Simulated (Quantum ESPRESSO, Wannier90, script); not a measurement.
# TB2J couplings of Fe against self-consistent energies, part 2 of 2

How well do couplings taken about one state of Fe predict the energy of another order?

Quantum ESPRESSO, Wannier90 and TB2J; PBE, plane waves, collinear spins.

So far. Step 2 (Self-consistent run): The run ends ferromagnetic, in the typed pattern.

The database entry behind the starting cell differs from later determinations by our own check (an axis about 0.7 % long against later determinations), so it need not match the best structure at ambient conditions.

## Step 8: Order with parallel moments +

Level of this step: PBE plane-wave DFT, collinear spins, PseudoDojo norm-conserving scalar-relativistic potentials (Quantum ESPRESSO).

Each order is converged on its own, with no rigid moments, to test what the couplings predict.

The input, order.in:

```
&control
  calculation = 'scf', prefix = 'w', outdir = './tmp', pseudo_dir = './pseudo'
/
&system
  ibrav = 0, nat = 1, ntyp = 1
  ecutwfc = 77
  occupations = 'smearing', smearing = 'fd', degauss = 0.003675
  nspin = 2
  starting_magnetization(1) = 0.262
/
&electrons
  conv_thr = 1e-07, mixing_beta = 0.25, mixing_mode = 'local-TF', electron_maxstep = 100
/
CELL_PARAMETERS angstrom
 -1.44300000 1.44300000 1.44300000
 1.44300000 -1.44300000 1.44300000
 1.44300000 1.44300000 -1.44300000
ATOMIC_SPECIES
 Fe 1.0 Fe.upf
ATOMIC_POSITIONS crystal
 Fe 0.00000000 0.00000000 0.00000000
K_POINTS automatic
 14 14 14 0 0 0
```

On the command line:

```
OMP_NUM_THREADS=1 mpirun -n 4 pw.x -nk 4 -in order.in > order.out
```

The log of the run:

```text
[excerpt: banner, timings and solver notes left out]
[banner, memory and clock lines left out]
     bravais-lattice index     =            0
     lattice parameter (alat)  =       4.7231  a.u.
     unit-cell volume          =      81.1065 (a.u.)^3
     number of atoms/cell      =            1
     number of atomic types    =            1
     number of electrons       =        16.00
[...]
xc contribution           =     -35.56336771 Ry
     ewald contribution        =    -170.82628139 Ry
     total magnetization       =     2.47 Bohr mag/cell
     absolute magnetization    =     2.63 Bohr mag/cell
     convergence has been achieved in  12 iterations
     XML data file, charge density, pseudopotentials, collected wavefunctions
                                        0.00s GPU  (    1817 calls)
                                        0.00s GPU  (    1817 calls)
[key lines of the parts left out:]
!    total energy              =    -250.67457441 Ry
the Fermi energy is    17.3035 ev
```

Wall time 20 s (4 MPI ranks of Arm Neoverse N1, shared host).

The typed signs were kept, and the largest moment is 2.54 μB.

## Step 9: Order antiferro q=(1/2,1/2,1/2) +−

The next order is run with the same settings on a mesh of roughly like spacing.

The input, order.in:

```
&control
  calculation = 'scf', prefix = 'w', outdir = './tmp', pseudo_dir = './pseudo'
/
&system
  ibrav = 0, nat = 2, ntyp = 2
  ecutwfc = 77
  occupations = 'smearing', smearing = 'fd', degauss = 0.003675
  nspin = 2
  starting_magnetization(1) = 0.262
  starting_magnetization(2) = -0.262
/
&electrons
  conv_thr = 1e-07, mixing_beta = 0.25, mixing_mode = 'local-TF', electron_maxstep = 100
/
CELL_PARAMETERS angstrom
 -2.88600000 2.88600000 2.88600000
 0.00000000 0.00000000 2.88600000
 0.00000000 2.88600000 0.00000000
ATOMIC_SPECIES
 Fe1 1.0 Fe.upf
 Fe2 1.0 Fe.upf
ATOMIC_POSITIONS crystal
 Fe1 0.00000000 0.00000000 0.00000000
 Fe2 0.50000000 0.00000000 0.00000000
K_POINTS automatic
 14 14 14 0 0 0
```

The log of the run:

```text
[excerpt: banner, timings and solver notes left out]
[banner, memory and clock lines left out]
     bravais-lattice index     =            0
     lattice parameter (alat)  =       9.4462  a.u.
     unit-cell volume          =     162.2130 (a.u.)^3
     number of atoms/cell      =            2
     number of atomic types    =            2
     number of electrons       =        32.00
[...]
xc contribution           =     -70.96989571 Ry
     ewald contribution        =    -341.65256279 Ry
     total magnetization       =    -0.00 Bohr mag/cell
     absolute magnetization    =     4.30 Bohr mag/cell
     convergence has been achieved in  25 iterations
     XML data file, charge density, pseudopotentials, collected wavefunctions
                                        0.00s GPU  (    4531 calls)
                                        0.00s GPU  (    4531 calls)
[key lines of the parts left out:]
!    total energy              =    -501.27409623 Ry
the Fermi energy is    17.7552 ev
```

The job ended after 2.8 min (4 MPI ranks; 11 min of CPU time).

The typed signs were kept, and the largest moment is 2.08 μB.

## Step 10: Order antiferro q=(0,0,1/2) +−

The next order is run with the same settings on a mesh of roughly like spacing.

This run holds the same structure in another cell (a 4.999 → 2.499 Å, b 2.886 → 2.499 Å, c 2.886 → 4.999 Å, α 90.0 → 109.5°, β 54.7 → 109.5°, γ 54.7 → 109.5°).

Edit order.in of step 9 so:

```diff
@@ -15,5 +15,5 @@
 CELL_PARAMETERS angstrom
- -2.88600000 2.88600000 2.88600000
- 0.00000000 0.00000000 2.88600000
- 0.00000000 2.88600000 0.00000000
+ -1.44300000 1.44300000 1.44300000
+ 1.44300000 -1.44300000 1.44300000
+ 2.88600000 2.88600000 -2.88600000
 ATOMIC_SPECIES
@@ -23,4 +23,4 @@
  Fe1 0.00000000 0.00000000 0.00000000
- Fe2 0.50000000 0.00000000 0.00000000
+ Fe2 0.00000000 0.00000000 0.50000000
 K_POINTS automatic
- 14 14 14 0 0 0
+ 14 14 7 0 0 0
```

The log of the run:

```text
[excerpt: banner, timings and solver notes left out]
[banner, memory and clock lines left out]
     bravais-lattice index     =            0
     lattice parameter (alat)  =       4.7231  a.u.
     unit-cell volume          =     162.2130 (a.u.)^3
     number of atoms/cell      =            2
     number of atomic types    =            2
     number of electrons       =        32.00
[...]
xc contribution           =     -71.01609074 Ry
     ewald contribution        =    -341.65256279 Ry
     total magnetization       =    -0.00 Bohr mag/cell
     absolute magnetization    =     4.70 Bohr mag/cell
     convergence has been achieved in  11 iterations
     XML data file, charge density, pseudopotentials, collected wavefunctions
                                        0.00s GPU  (    4431 calls)
                                        0.00s GPU  (    4431 calls)
[key lines of the parts left out:]
!    total energy              =    -501.31327024 Ry
the Fermi energy is    17.7005 ev
```

The job ended after 2.4 min (4 MPI ranks).

The typed signs were kept, and the largest moment is 2.27 μB.

## Step 11: The test

With E = −Σ J e·e over ordered pairs, the couplings give each order's energy by summing J times the product of the signs. Wavevectors q are fractions of the reciprocal vectors of the primitive cell. Both columns are counted from the first order, in meV a magnetic atom.

```tsv
order	largest moment (μB)	self-consistent	from the couplings
ferro +	2.54	0.0	0.0
antiferro q=(1/2,1/2,1/2) +−	2.08	510.6	46.0
antiferro q=(0,0,1/2) +−	2.27	244.1	123.0
```

## Step 12: Outcome

```
energy of antiferro q=(1/2,1/2,1/2) +− above the first order : 510.6 meV self-consistent, 46.0 meV from the couplings
energy of antiferro q=(0,0,1/2) +− above the first order     : 244.1 meV self-consistent, 123.0 meV from the couplings
```

**Reading.** For antiferro q=(1/2,1/2,1/2) +− the couplings predict 46.0 meV and the self-consistent runs give 510.6 meV, a ratio of 0.09. The moment changes from 2.54 to 2.08 μB, so the two orders aren't linked by a rigid rotation alone. For antiferro q=(0,0,1/2) +− the couplings predict 123.0 meV and the self-consistent runs give 244.1 meV, a ratio of 0.50. The moment changes from 2.54 to 2.27 μB, so the two orders aren't linked by a rigid rotation alone. Of the orders run, ferro + lies lowest. The couplings rank the two other orders the wrong way round. The couplings were taken on one mesh alone. The couplings reach to 7.5 Å, describe small rotations about one state, and rest on the on-site splitting alone; TB2J also has known faults with misplaced Wannier centres. Other orders than these were not tried.

[Logs and program files are shortened in this print: banners, set-up blocks, solver, clock and traceback lines can be left out without a mark of their own.]

[Logs are printed without paths, hosts, clocks, repeated set-up lines and the standing remarks that a program may print on its own settings, such as how far it seeks lower states.]

[Hosts, paths, dates, database ids (printed as entryN), source tags and the programs' standing remarks are cut or masked in the printed files.]

[Where a cell is said to come from a database of computed structures, the database is the Materials Project.]

[Lattice constants of own cells that a recipe calls measured were typed without a cited source.]

[This study's Quantum ESPRESSO runs used version 7.5.]
